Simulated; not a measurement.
## Predicting a coupling of MnSe from a short series in U

How does one exchange coupling of MnSe follow the Hubbard U? One row of the series is withheld as a test of the fit.

Method: PBEsol with U = 4 eV on Mn d; plane-wave spin-polarised DFT, collinear, default PAW files, exchange couplings from one run's states.

## 1. Set-up

The structure is cubic, space group Fm-3m (No. 225). The conventional cell has a = 5.469 Å, b = 5.469 Å, c = 5.469 Å, α = 90.00°, β = 90.00°, γ = 90.00°. Nearest to Mn lie 6 Se at 2.73 Å. Nearest to Se lie 6 Mn at 2.73 Å. Farther neighbours and most contacts between anions are not listed.

## 2. The reference run

File input.yaml:

```yaml
crystal:
  lattice:
    - [0.0, 2.7342916492, 2.7342916492]
    - [2.7342916492, 0.0, 2.7342916492]
    - [5.4685832984, 5.4685832984, 0.0]
  atoms:
    - { symbol: Mn, position: [0.0, 0.0, 0.0], spin: 4.5 }
    - { symbol: Mn, position: [0.0, 0.0, 0.5], spin: -4.5 }
    - { symbol: Se, position: [0.5, 0.5, 0.25] }
    - { symbol: Se, position: [0.5, 0.5, 0.75] }
magnetization:
  spin_polarized: true
kpoints:
  mp_grid: { grid: [8, 8, 4] }
  band_path:
    path:
      - [0.0, 0.0, 0.0]
      - [0.0, 0.0, -0.5]
      - [0.3125, 0.625, 0.125]
      - [0.3125, 0.6875, 0.5]
      - [0.5, 0.5, 0.5]
      - [0.0, 0.0, 0.0]
      - [0.34375, 0.6875, 0.6875]
    npoints: 11
hamiltonian:
  xc: pbesol
  hubbard:
    sites: [{ species: Mn, l: d, u_eff: 4.0, starting_ns: occupation_matrices }]
    projectors: ortho-atomic
scf:
  occupations: { method: fermi_dirac, width: 0.1 }
  lower_state_search: "off"
output:
  write_bands: true
  eigenstates:
    nscf_kmesh: { grid: [8, 8, 4] }
    top_band: c62
    exchange_couplings: { magnetic: [{ species: Mn }] }
checkpoint:
  read: ground.run
```

Run with:

```bash
$ dft run input.yaml --threads 4 --pin off --max-ram 8192MiB --backend cpu --events-out ev --progress --plain --runs-dir out
```

Numbers of over 12 decimals in the logs are rounded to 6 here.

The log of the run:

```text
hamiltonian.hubbard.sites[].starting_ns: atoms 0, 1 take their starting occupation matrices from occupation_matrices, whose run converged
Engine: dft, aarch64-unknown-linux-gnu
Pseudopotentials: kind: paw
Pseudopotential: Mn, paw, valence charge 15, recommended cutoff 420 eV (normal), Mn.paw
Pseudopotential: Se, paw, valence charge 16, recommended cutoff 420 eV (normal), Se.paw
[...]
k-point 1 ↑: bands = [... 27 lower, 8.9847, 8.9847, 9.9746, 9.9746, 12.8356, 13.0263, 13.0263, 13.3071, ... 8 higher]
  k-point 2 ↑: bands = [... 27 lower, 8.8114, 8.8114, 10.1929, 10.1929, 12.7312, 12.9622, 12.9622, 13.5964, ... 8 higher]
  k-point 34 ↓: bands = [... 27 lower, 6.7938, 7.2115, 8.4355, 8.8321, 12.4771, 13.2525, 13.3289, 13.5319, ... 8 higher]
Occupation matrices written to <dir>
[key lines of the parts left out:]
SCF converged after 2 iterations
Magnetization: 0.0000 μB (31.0000 up, 31.0000 down)
Free energy (F): -18585.268419 eV
Fermi energy:    10.882007 eV
```

It took 3.3 min on 4 threads of Arm Neoverse V1, shared host; peak memory 1.8 GiB; 13 min of CPU time.

The state is antiferromagnetic, the couplings are taken by the formula for constrained moments, and E = −Σ J_ij e_i·e_j over ordered pairs of unit vectors. The series follows the Mn–Mn pairs at 5.47 Å that are the strongest in this run. The other runs read the same saved state with another U_eff and converge it again.

## 3. The series

| U (eV) | J (meV) | mean-field temperature (K) | largest moment (μB) | cheapest rotation on the mesh | gap |
| --- | --- | --- | --- | --- | --- |
| 0 | -5.298 | 212 | 4.21 | not negative | open |
| 2.4 | ? | ? | ? | ? | ? |
| 4 | -1.72 | 54.6 | 4.48 | not negative | open |
| 5.6 | -0.5509 | 25.0 | 4.55 | negative | open |

The cheapest rotation is the lowest energy of a small turn of the moments; a negative one marks a state that is not the lowest by its couplings. Wanted: J at U = 2.4 eV.

## 4. The fit

As a first guess: antiferromagnetic exchange by virtual hops, direct or through an anion, goes as t²/(U + Δ) in its simplest form, with a hopping t and an offset Δ that U does not change. Then 1/|J| is a straight line in U: 1/|J| = a + b U.

| x = U | y = 1/\|J\| | x − x̄ | y − ȳ | fit |
| --- | --- | --- | --- | --- |
| 0 | 0.1888 | -3.20 | -0.673 | 0.05070 |
| 4 | 0.5814 | 0.800 | -0.280 | 1.065 |
| 5.6 | 1.815 | 2.4 | 0.953 | 1.470 |

With x̄ = 3.200 and ȳ = 0.8618, least squares gives b = Σ(x − x̄)(y − ȳ)/Σ(x − x̄)² = 0.2535 and a = ȳ − b x̄ = 0.05070. At x = 2.4 the line gives y = 0.6590, so J = -1.52 meV.

## 5. What came out

```json
{
  "J predicted by the fit": "-1.52 meV",
  "J of the withheld run": "-3.16 meV",
  "mean-field temperature of the withheld run": "116 K",
  "largest moment of the withheld run": "4.40 μB",
  "its cheapest rotation and gap": "not negative, open"
}
```

**Reading.** The fit predicts -1.52 meV, and the withheld run gave -3.16 meV: a miss of 52 %. The line holds the rows used within 273 % of J, so this law does not describe the series. No offset Δ is read from this fit. A straight line in J itself holds these rows as well or better (within 16 %), so the series does not single out the hopping form. In 4 of the 4 runs the program gave no Tyablikov temperature (mean unsettled, unstable interpolation and state not lowest). Where the cheapest rotation is negative the state is not the lowest by its own couplings, or nearly so, and the mean-field temperature can be that of another order; the fit is made on J alone.

Caveats: Leaving out the upper third of the empty bands moves the rigid couplings by up to 12 % in these runs, a measure of how firm the rows are. Temperatures are mean-field values for classical spins, which lie above the model's own transition. Against total energies, these couplings put the other orders at 20 meV («antiferro q=(0,1/2,1/2) +−», self-consistent 25) and 25 meV («ferro +», self-consistent 33) a magnetic atom above «antiferro q=(0,0,1/2) +−» (free energies at a smearing of 0.1 eV; pairs out to 10.9 Å, the last 1 Å of which moves the sums by up to 0.055 meV; q in fractions of the reciprocal vectors of the smallest cell). The cell is a computed entry of a database, at its computed volume; whether it is the phase that this substance takes at low temperature was not checked, so the results belong to this structure alone. The program's own search for lower states was off in the run that this rests on.

[Logs and program files are shortened in this print: banners, set-up blocks, solver, clock and traceback lines can be left out without a mark of their own.]

[Logs are printed without paths, hosts, clocks, repeated set-up lines and the standing remarks that a program may print on its own settings, such as how far it seeks lower states.]

[Hosts, paths, dates, database ids (printed as entryN), source tags and the programs' standing remarks are cut or masked in the printed files.]

[Where a cell is said to come from a database of computed structures, the database is the Materials Project.]
